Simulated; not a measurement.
## Polarisability and absorbance of two-dimensional BeI2 (model structure)

A sheet has no bulk dielectric constant, so the results for BeI2 (model structure) are given per area. The cell was made here by substitution or stacking, whether or not such a phase is known.

Main program and level: unnamed code; DFT, PBE, plane-wave PAW, default files, scalar-relativistic, independent-particle optical response without local fields.

## (1) Starting point

The cell holds 3 atoms: 2 I and 1 Be. Its edges and angles: a = 3.740 Å, b = 3.740 Å, c = 30.015 Å, α = 90.0°, β = 90.0°, γ = 120.0°. All Mg replaced by Be in a single layer of MgI2. Vacuum lies along c. The height across the vacuum is the one that the program set for its solve, not the one typed.

## (2) Relaxation

The structure was built or cut out here, so it is relaxed before any spectrum is computed.

This step: DFT, PBE, plane-wave PAW, default files, scalar-relativistic, relaxation.

File input.yaml:

```yaml
crystal:
  lattice:
    - [3.73983294, 0.0, 0.0]
    - [-1.86991647, 3.23879033, 0.0]
    - [0.0, 0.0, 19.44]
  atoms:
    - { symbol: I, position: [0.0, 0.0, 0.57992526] }
    - { symbol: I, position: [0.66666667, 0.33333333, 0.42007474] }
    - { symbol: Be, position: [0.33333333, 0.66666667, 0.5] }
  periodic: [true, true, false]
kpoints:
  mp_grid: { grid: [8, 8, 1] }
scf:
  occupations: { method: fermi_dirac, width: 0.05 }
hamiltonian:
  xc: pbe
  pseudopotentials: { kind: paw }
output:
  forces: true
  stress: true
relax:
  f_tol: 0.02
  max_steps: 50
  cell: {}
```

Launch:

```
$ dft run input.yaml --threads 4 --pin off --max-ram 8192MiB --backend cpu --events-out ev --progress --plain --runs-dir out
```

Numbers of over 12 decimals in the logs are rounded to 6 here.

Log:

```text
Warning: crystal.periodic: the lattice vector that does not repeat stood 0.000° off the slab's normal, 19.440 Å along it as the deck builds it. The run solves the slab on a vector along the normal, 30.015 Å long, with every atom where it was (on the deck's vector they left 16.33 Å outside them, and the widest stretch free of ions among them is 1.55 Å). A fractional position that the run reports is one of the run's ce [...]
crystal.periodic: the lattice vector that does not repeat stood 0.000° off the slab's normal, 19.440 Å along it as the deck builds it. The run solves the slab on a vector along the normal, 30.015 Å long, with every atom where it was (on the deck's vector they left 16.33 Å outside them, and the widest stretch free of ions among them is 1.55 Å). A fractional position that the run reports is one of the run's cell, which [...]
Engine: dft, aarch64-unknown-linux-gnu
Pseudopotentials: kind: paw
Pseudopotential: I, paw, valence charge 17, recommended cutoff 420 eV (normal), I.paw
Pseudopotential: Be, paw, valence charge 2, recommended cutoff 420 eV (normal), Be.paw
Functional definition: PBE
  parameter kappa = 0.804
  parameter beta = 0.066725
  exchange = pbe_x(kappa = kappa, mu = beta*pi^2/3)
  correlation = pbe_c(beta = beta)
Crystal: 3 atoms, lattice volume = 363.558 Å³
Basis set: ecut = 420 eV, 7133 PW (Γ), exchange–correlation on 50×50×432 points (8 copies of the dense FFT grid, shifted against one another)
Bands: 22, of which v1, the nominal top of the filled ones, is band 18 counted from 1 (17 counted from 0)
Symmetry: 12 space group operations
Space group: P-3m1 (ITA 164), of the structure as read, at distance tolerance 7.1e-5 Å
k-points: 10 of 64
Non-local potential: I, projectors of the file, l = 0: 2, l = 1: 2, l = 2: 2, l = 3: 2
Non-local potential: Be, projectors of the file, l = 0: 2, l = 1: 2, l = 2: 1
PAW form: soft (Blöchl's): semilocal exchange-correlation on the pseudo side does not see the compensation charge
PAW one-centre angular grid: I, 590 points (default); XC on 64 Gauss nodes
PAW one-centre angular grid: Be, 110 points (default); XC on 64 Gauss nodes
Initial density: superposition of atomic densities (neutral atoms: chi_scale 0, normalization atom), corrected by the library's trained network
Initial wavefunctions: pseudopotential atomic-orbital guess
Functional: x = pbe(κ = 0.804, μ = 0.219515), c = pbe(β = 0.066725)
SCF iter   1: F=—  HF=-15119.409438 eV  |F-HF|=—  |Δ(HF+E_count)|=         —  Δρ=8.53e-4  dr2=1.30e-2  ethr=1.77e-3  ⟨swp⟩=17.8  Hψ=1961  notcnv=0
preconditioner: auto → none  [insulator: Δε(μ)=2.302 eV  Ē_g=9.710 eV  σ=0.050 eV  W_gap=1.00  n_scr=16 (ndim 8)  ℏωp=7.8 eV  f_vac=0.757  D(μ)=0.00/eV (n_scr^D=0)  ε∞_Penn≈1.6]
SCF iter   2: F=—  HF=-15119.409620 eV  |F-HF|=—  |Δ(HF+E_count)|=   1.82e-4  Δρ=7.83e-4  dr2=1.17e-2  ethr=3.60e-5  ⟨swp⟩=5.0  Hψ=707  notcnv=0
SCF iter   3: F=—  HF=-15119.407208 eV  |F-HF|=—  |Δ(HF+E_count)|=   2.41e-3  Δρ=2.36e-4  dr2=2.46e-4  ethr=3.26e-5  ⟨swp⟩=3.0  Hψ=348  notcnv=0
SCF iter   4: F=—  HF=-15119.407772 eV  |F-HF|=—  |Δ(HF+E_count)|=   5.64e-4  Δρ=8.21e-5  dr2=2.29e-5  ethr=6.85e-7  ⟨swp⟩=3.9  Hψ=536  notcnv=0
SCF iter   5: F=—  HF=-15119.407874 eV  |F-HF|=—  |Δ(HF+E_count)|=   1.02e-4  Δρ=1.64e-5  dr2=1.10e-6  ethr=6.37e-8  ⟨swp⟩=3.9  Hψ=514  notcnv=0
SCF iter   6: F=-15119.407878 eV  HF=-15119.407878 eV  |F-HF|=8.19e-11  |Δ(HF+E_count)|=   3.89e-6  Δρ=3.70e-6  dr2=4.81e-8  ethr=2.78e-10  ⟨swp⟩=4.9  Hψ=1216  notcnv=0
SCF 1 converged in 6 iterations: F = -15119.407878 eV  dr2 = 4.81e-8
  greatest PAW one-centre occupation: 0.999 electrons in one spin orbital (limit 2), on the I atom at site 1 (counted from 0), in its partial waves of l = 2
relax step   1: F+E_penalty+E_count = -15119.40787784 eV  Δ(F+E_penalty+E_count) = +0.000e0 eV  max|allowed force component| = 1.822e-1 eV/Å  Δτ_max = 0.0000 Å  P = +2.032 N/m  Ω = 363.558 Å³  fix = [c, alpha, beta]  reactions: c +0.000 N/m  (6 SCF iters, dr2 threshold 1.00e-7 eV, accepted)
Crystal: 3 atoms, lattice volume = 386.510 Å³
Basis set: ecut = 420 eV, 7601 PW (Γ), exchange–correlation on 50×50×432 points (8 copies of the dense FFT grid, shifted against one another)
Initial density: handed on by an earlier stage of this run
Initial wavefunctions: those handed on with the density
iter 1 solved again at ethr=1.11e-4 eV; its pass at ethr=3.10e-3 eV (dr2=4.01e-2 eV) is discarded
SCF iter   1: F=—  HF=-15119.266535 eV  |F-HF|=—  |Δ(HF+E_count)|=         —  Δρ=3.70e-3  dr2=4.19e-2  ethr=1.11e-4  ⟨swp⟩=3.2  Hψ=1901  notcnv=0
preconditioner: auto → none  [insulator: Δε(μ)=2.657 eV  Ē_g=9.843 eV  σ=0.050 eV  W_gap=1.00  n_scr=16 (ndim 8)  ℏωp=7.6 eV  f_vac=0.772  D(μ)=0.00/eV (n_scr^D=0)  ε∞_Penn≈1.6]
SCF iter   2: F=—  HF=-15119.254474 eV  |F-HF|=—  |Δ(HF+E_count)|=   1.21e-2  Δρ=1.47e-3  dr2=5.36e-3  ethr=1.11e-4  ⟨swp⟩=3.3  Hψ=357  notcnv=0
SCF iter   3: F=—  HF=-15119.254139 eV  |F-HF|=—  |Δ(HF+E_count)|=   3.35e-4  Δρ=5.72e-4  dr2=3.16e-3  ethr=1.49e-5  ⟨swp⟩=3.1  Hψ=428  notcnv=0
SCF iter   4: F=—  HF=-15119.253461 eV  |F-HF|=—  |Δ(HF+E_count)|=   6.78e-4  Δρ=2.22e-4  dr2=1.29e-4  ethr=8.77e-6  ⟨swp⟩=3.7  Hψ=438  notcnv=0
SCF iter   5: F=—  HF=-15119.253534 eV  |F-HF|=—  |Δ(HF+E_count)|=   7.31e-5  Δρ=5.50e-5  dr2=7.36e-6  ethr=3.59e-7  ⟨swp⟩=3.5  Hψ=437  notcnv=0
SCF iter   6: F=-15119.253535 eV  HF=-15119.253535 eV  |F-HF|=2.62e-9  |Δ(HF+E_count)|=   1.36e-6  Δρ=7.94e-6  dr2=1.13e-7  ethr=8.33e-10  ⟨swp⟩=6.4  Hψ=1164  notcnv=0
SCF 2 converged in 6 iterations: F = -15119.253535 eV  dr2 = 1.13e-7
relax step   2: F+E_penalty+E_count = -15119.25353538 eV  Δ(F+E_penalty+E_count) = +1.543e-1 eV  max|allowed force component| = 1.404e0 eV/Å  Δτ_max = 0.1950 Å  P = +1.417 N/m  Ω = 386.510 Å³  energy of the carried Pulay correction = -6.121e-4 eV  fix = [c, alpha, beta]  (6 SCF iters, dr2 threshold 3.00e-7 eV, rejected (line search))
Crystal: 3 atoms, lattice volume = 374.353 Å³
Basis set: ecut = 420 eV, 7313 PW (Γ), exchange–correlation on 50×50×432 points (8 copies of the dense FFT grid, shifted against one another)
iter 1 solved again at ethr=6.56e-5 eV; its pass at ethr=3.10e-3 eV (dr2=2.36e-2 eV) is discarded
SCF iter   1: F=—  HF=-15119.451433 eV  |F-HF|=—  |Δ(HF+E_count)|=         —  Δρ=2.73e-3  dr2=2.33e-2  ethr=6.56e-5  ⟨swp⟩=3.2  Hψ=1909  notcnv=0
preconditioner: auto → none  [insulator: Δε(μ)=2.522 eV  Ē_g=9.752 eV  σ=0.050 eV  W_gap=1.00  n_scr=16 (ndim 8)  ℏωp=7.7 eV  f_vac=0.759  D(μ)=0.00/eV (n_scr^D=0)  ε∞_Penn≈1.6]
SCF iter   2: F=—  HF=-15119.445101 eV  |F-HF|=—  |Δ(HF+E_count)|=   6.33e-3  Δρ=1.14e-3  dr2=2.66e-3  ethr=6.47e-5  ⟨swp⟩=2.4  Hψ=330  notcnv=0
SCF iter   3: F=—  HF=-15119.444744 eV  |F-HF|=—  |Δ(HF+E_count)|=   3.57e-4  Δρ=3.89e-4  dr2=1.04e-3  ethr=7.39e-6  ⟨swp⟩=3.5  Hψ=446  notcnv=0
SCF iter   4: F=—  HF=-15119.444586 eV  |F-HF|=—  |Δ(HF+E_count)|=   1.58e-4  Δρ=1.58e-4  dr2=2.07e-4  ethr=2.88e-6  ⟨swp⟩=3.5  Hψ=391  notcnv=0
SCF iter   5: F=—  HF=-15119.444549 eV  |F-HF|=—  |Δ(HF+E_count)|=   3.69e-5  Δρ=5.19e-5  dr2=5.36e-6  ethr=5.75e-7  ⟨swp⟩=3.0  Hψ=336  notcnv=0
SCF iter   6: F=—  HF=-15119.444558 eV  |F-HF|=—  |Δ(HF+E_count)|=   9.72e-6  Δρ=1.55e-5  dr2=4.35e-7  ethr=1.49e-8  ⟨swp⟩=3.2  Hψ=477  notcnv=0
SCF iter   7: F=—  HF=-15119.444599 eV  |F-HF|=—  |Δ(HF+E_count)|=   4.10e-5  Δρ=5.43e-6  dr2=3.86e-8  ethr=1.21e-9  ⟨swp⟩=3.1  Hψ=448  notcnv=0
SCF iter   8: F=—  HF=-15119.444599 eV  |F-HF|=—  |Δ(HF+E_count)|=   2.31e-9  Δρ=7.16e-7  dr2=2.14e-9  ethr=1.07e-10  ⟨swp⟩=2.8  Hψ=466  notcnv=0
SCF iter   9: F=—  HF=-15119.444599 eV  |F-HF|=—  |Δ(HF+E_count)|=  8.15e-10  Δρ=2.02e-7  dr2=1.08e-10  ethr=5.96e-12  ⟨swp⟩=3.6  Hψ=463  notcnv=0
SCF iter  10: F=-15119.444599 eV  HF=-15119.444599 eV  |F-HF|=7.28e-12  |Δ(HF+E_count)|=  6.18e-11  Δρ=2.60e-8  dr2=1.70e-12  ethr=1.00e-12  ⟨swp⟩=9.5  Hψ=1267  notcnv=0
SCF 3 converged in 10 iterations: F = -15119.444599 eV  dr2 = 1.70e-12
relax step   3: F+E_penalty+E_count = -15119.44459939 eV  Δ(F+E_penalty+E_count) = -3.672e-2 eV  max|allowed force component| = 1.383e-1 eV/Å  Δτ_max = 0.0485 Å  P = +1.110 N/m  Ω = 374.353 Å³  energy of the carried Pulay correction = -2.926e-4 eV  fix = [c, alpha, beta]  reactions: c +0.000 N/m  (10 SCF iters, accepted)
[...]
relax step   4: F+E_penalty+E_count = -15119.45586429 eV  Δ(F+E_penalty+E_count) = -1.126e-2 eV  max|allowed force component| = 3.901e-2 eV/Å  Δτ_max = 0.0063 Å  P = +0.398 N/m  Ω = 380.993 Å³  energy of the carried Pulay correction = -4.684e-4 eV  fix = [c, alpha, beta]  reactions: c +0.000 N/m  (6 SCF iters, dr2 threshold 3.00e-7 eV, accepted)
[...]
relax step   5: F+E_penalty+E_count = -15119.45753533 eV  Δ(F+E_penalty+E_count) = -1.671e-3 eV  max|allowed force component| = 1.280e-3 eV/Å  Δτ_max = 0.0017 Å  P = +0.023 N/m  Ω = 384.927 Å³  energy of the carried Pulay correction = -5.711e-4 eV  fix = [c, alpha, beta]  reactions: c +0.000 N/m  (5 SCF iters, dr2 threshold 2.31e-7 eV, accepted)
Basis set: ecut = 420 eV, 7553 PW (Γ), exchange–correlation on 54×54×432 points (8 copies of the dense FFT grid, shifted against one another)
Initial wavefunctions: pseudopotential atomic-orbital guess (no wavefunctions were taken with the density)
iter 1 solved again at ethr=1.12e-7 eV; its pass at ethr=3.10e-3 eV (dr2=4.05e-5 eV) is discarded
SCF iter   1: F=—  HF=-15119.438898 eV  |F-HF|=—  |Δ(HF+E_count)|=         —  Δρ=4.02e-4  dr2=1.92e-5  ethr=1.12e-7  ⟨swp⟩=6.4  Hψ=2864  notcnv=0
preconditioner: auto → none  [insulator: Δε(μ)=2.508 eV  Ē_g=9.572 eV  σ=0.050 eV  W_gap=1.00  n_scr=16 (ndim 8)  ℏωp=7.6 eV  f_vac=0.760  D(μ)=0.00/eV (n_scr^D=0)  ε∞_Penn≈1.6]
SCF iter   2: F=—  HF=-15119.451042 eV  |F-HF|=—  |Δ(HF+E_count)|=   1.21e-2  Δρ=2.01e-4  dr2=7.14e-6  ethr=5.33e-8  ⟨swp⟩=3.6  Hψ=402  notcnv=0
SCF iter   3: F=—  HF=-15119.455856 eV  |F-HF|=—  |Δ(HF+E_count)|=   4.81e-3  Δρ=9.72e-5  dr2=3.64e-6  ethr=1.98e-8  ⟨swp⟩=3.9  Hψ=492  notcnv=0
SCF iter   4: F=—  HF=-15119.457591 eV  |F-HF|=—  |Δ(HF+E_count)|=   1.74e-3  Δρ=3.79e-5  dr2=6.26e-7  ethr=1.01e-8  ⟨swp⟩=3.2  Hψ=405  notcnv=0
SCF iter   5: F=—  HF=-15119.457996 eV  |F-HF|=—  |Δ(HF+E_count)|=   4.04e-4  Δρ=1.17e-5  dr2=2.62e-8  ethr=1.74e-9  ⟨swp⟩=3.1  Hψ=332  notcnv=0
SCF iter   6: F=—  HF=-15119.458064 eV  |F-HF|=—  |Δ(HF+E_count)|=   6.80e-5  Δρ=2.55e-6  dr2=1.74e-9  ethr=7.28e-11  ⟨swp⟩=4.4  Hψ=521  notcnv=0
SCF iter   7: F=—  HF=-15119.458071 eV  |F-HF|=—  |Δ(HF+E_count)|=   7.34e-6  Δρ=4.67e-7  dr2=3.00e-10  ethr=4.82e-12  ⟨swp⟩=4.0  Hψ=386  notcnv=0
SCF iter   8: F=-15119.458072 eV  HF=-15119.458072 eV  |F-HF|=1.46e-8  |Δ(HF+E_count)|=   6.62e-7  Δρ=4.08e-8  dr2=1.34e-11  ethr=1.00e-12  ⟨swp⟩=8.2  Hψ=1361  notcnv=0
SCF 6 converged in 8 iterations: F = -15119.458072 eV  dr2 = 1.34e-11
relax step   6: F+E_penalty+E_count = -15119.45807154 eV  Δ(F+E_penalty+E_count) = -5.362e-4 eV  max|allowed force component| = 1.316e-3 eV/Å  Δτ_max = 0.0000 Å  P = +0.021 N/m  Ω = 384.927 Å³  fix = [c, alpha, beta]  reactions: c +0.000 N/m  stress off target by 2.13e-2 N/m on what of the cell is left free  SCF on the basis re-selected at this cell (its energy is not comparable with the rows above)  (8 SCF iters)
basis re-selected at this cell: Δ(F+E_penalty+E_count) = -5.362e-4 eV, ΔP = -0.002 N/m vs the last step (what re-selecting the basis moved, of the pressure what is left beyond the Pulay correction that the steps carried, after the strain that the cell walked since its last selection, with what the two solves' SCF thresholds leave and, on support functions, any second-order correction that the steps lacked; it is no measure of the basis error at this ecutwfc). The dense FFT grid was sized anew with the basis: this SCF ran on 27×27×216 points, the steps before it on 25×25×216, so part of this shift can come from that change (see relax.cell in the input reference). [rest of the remark cut]
SCF converged after 8 iterations
Free energy (F): -15119.458072 eV
Harris-Foulkes:  -15119.458072 eV  (|F-HF|=1.46e-8)
Internal energy: -15119.458072 eV  (E = F + TS)
E sigma→0 (E₀):  -15119.458072 eV
Fermi energy:    -4.552284 eV
--- Per-component energies (eV) ---
  E_band       = -1167.982835
  E_kinetic    = 394.885492
  E_local      = -56004.697098  (includes V_loc(G=0)·N_el)
  E_nonlocal   = -177.809910
  E_hartree    = 27864.939453
  E_xc         = -274.393847
  E_vxc        = -276.130059  (∫ρ·V_xc dr)
  E_paw        = -9691.655234  (= ΣΔE_a)
  E_vpaw       = -834.110934  (= ΣTr[D̂ρ^β])
  E_aug_tail   = -0.000001  (compensation charges beyond the density's cutoff)
  E_ewald      = 22769.273073
  E_smearing   = -0.000000  (= −TS)
  E_closure    = 0.000000  (closes the sum)
  Σ components = -15119.458072   (vs F -15119.458072, Δ=0.00e0)
--- Forces (eV/Å), atoms counted from 1 ---
  atom   1  I      0.00000000    -0.00000000    -0.00131600
  atom   2  I      0.00000000     0.00000000     0.00131600
  atom   3  Be    -0.00000000     0.00000000     0.00000000
  max |Σ_I F_I| component: 6.94e-18 eV/Å
--- 2D stress c σ (N/m, compression-positive) ---
        0.021278      -0.000000       0.000000
        0.000000       0.021278      -0.000000
        0.000000      -0.000000       0.000000
  P = ½ c Tr σ = 0.0213 N/m
--- Relaxed structure (5 steps of the walk, 4 accepted, 1 SCFs on fresh bases) ---
  F+E_penalty+E_count = -15119.45807154 eV   max|allowed force component| = 1.316e-3 eV/Å   (the final SCF, on the basis selected at the relaxed cell)
  cell:  # Å, volume = 384.9271 Å³
    - [3.848175, 0.0, 0]
    - [-1.924088, 3.332617, 0]
    - [0, 0, 30.0149882176]
  atoms:
    - { symbol: I, position: [0, 0, 0.374257] }
    - { symbol: I, position: [0.666667, 0.333333, 0.273420] }
    - { symbol: Be, position: [0.333333, 0.666667, 0.323838] }
```

Elapsed: 10 s, on 4 threads of Arm Neoverse V2, shared host; peak memory 0.64 GiB.

With the open boundary the program solves in a cell lengthened to 30.0 Å along the normal; volumes below are of that cell.

Step by step:

```
step  energy less that of the first step (eV)  largest force component (eV/Å)  volume (Å³)
   1                                   0.0000                          0.1822       363.56
   2                                   0.1543                          1.4041       386.51
   3                                  -0.0367                          0.1383       374.35
   4                                  -0.0480                          0.0390       380.99
   5                                  -0.0497                          0.0013       384.93
  6*                                  -0.0502                          0.0013       384.93
```

Relaxation steps marked * repeat the geometry before them on a plane-wave basis chosen anew for their cell, so energy and pressure can jump there. Relaxation step 2 was tried and not accepted.

Forces are held to the 12 operations that the run works with; a distortion that breaks them can't arise in this run.

```
cell as run  before  after  change
      a (Å)   3.740  3.848  +2.9 %
      b (Å)   3.740  3.848  +2.9 %
```

The atoms that moved most (Å, along periodic axes as changes of fractional coordinates times the final cell, across vacuum about the mean position):

```
atom     dx     dy      dz  length
  I1  0.000  0.000  -0.040   0.040
  I2  0.000  0.000   0.040   0.040
```

The relaxed structure:

```xyz
3
Lattice="3.8482 0.0000 0.0000 -1.9241 3.3326 0.0000 0.0000 0.0000 30.0150" Properties=species:S:1:pos:R:3
I     0.0000    0.0000   11.2333
I     1.9241    1.1109    8.2067
Be    0.0000    2.2217    9.7200
```

The relaxation ends with a largest force component of 0.0013 eV/Å.

(Continued in part 2 of 2.)

[Logs are printed without paths, hosts, clocks, repeated set-up lines and the standing remarks that a program may print on its own settings, such as how far it seeks lower states.]

[Hosts, paths, dates, database ids (printed as entryN), source tags and the programs' standing remarks are cut or masked in the printed files.]
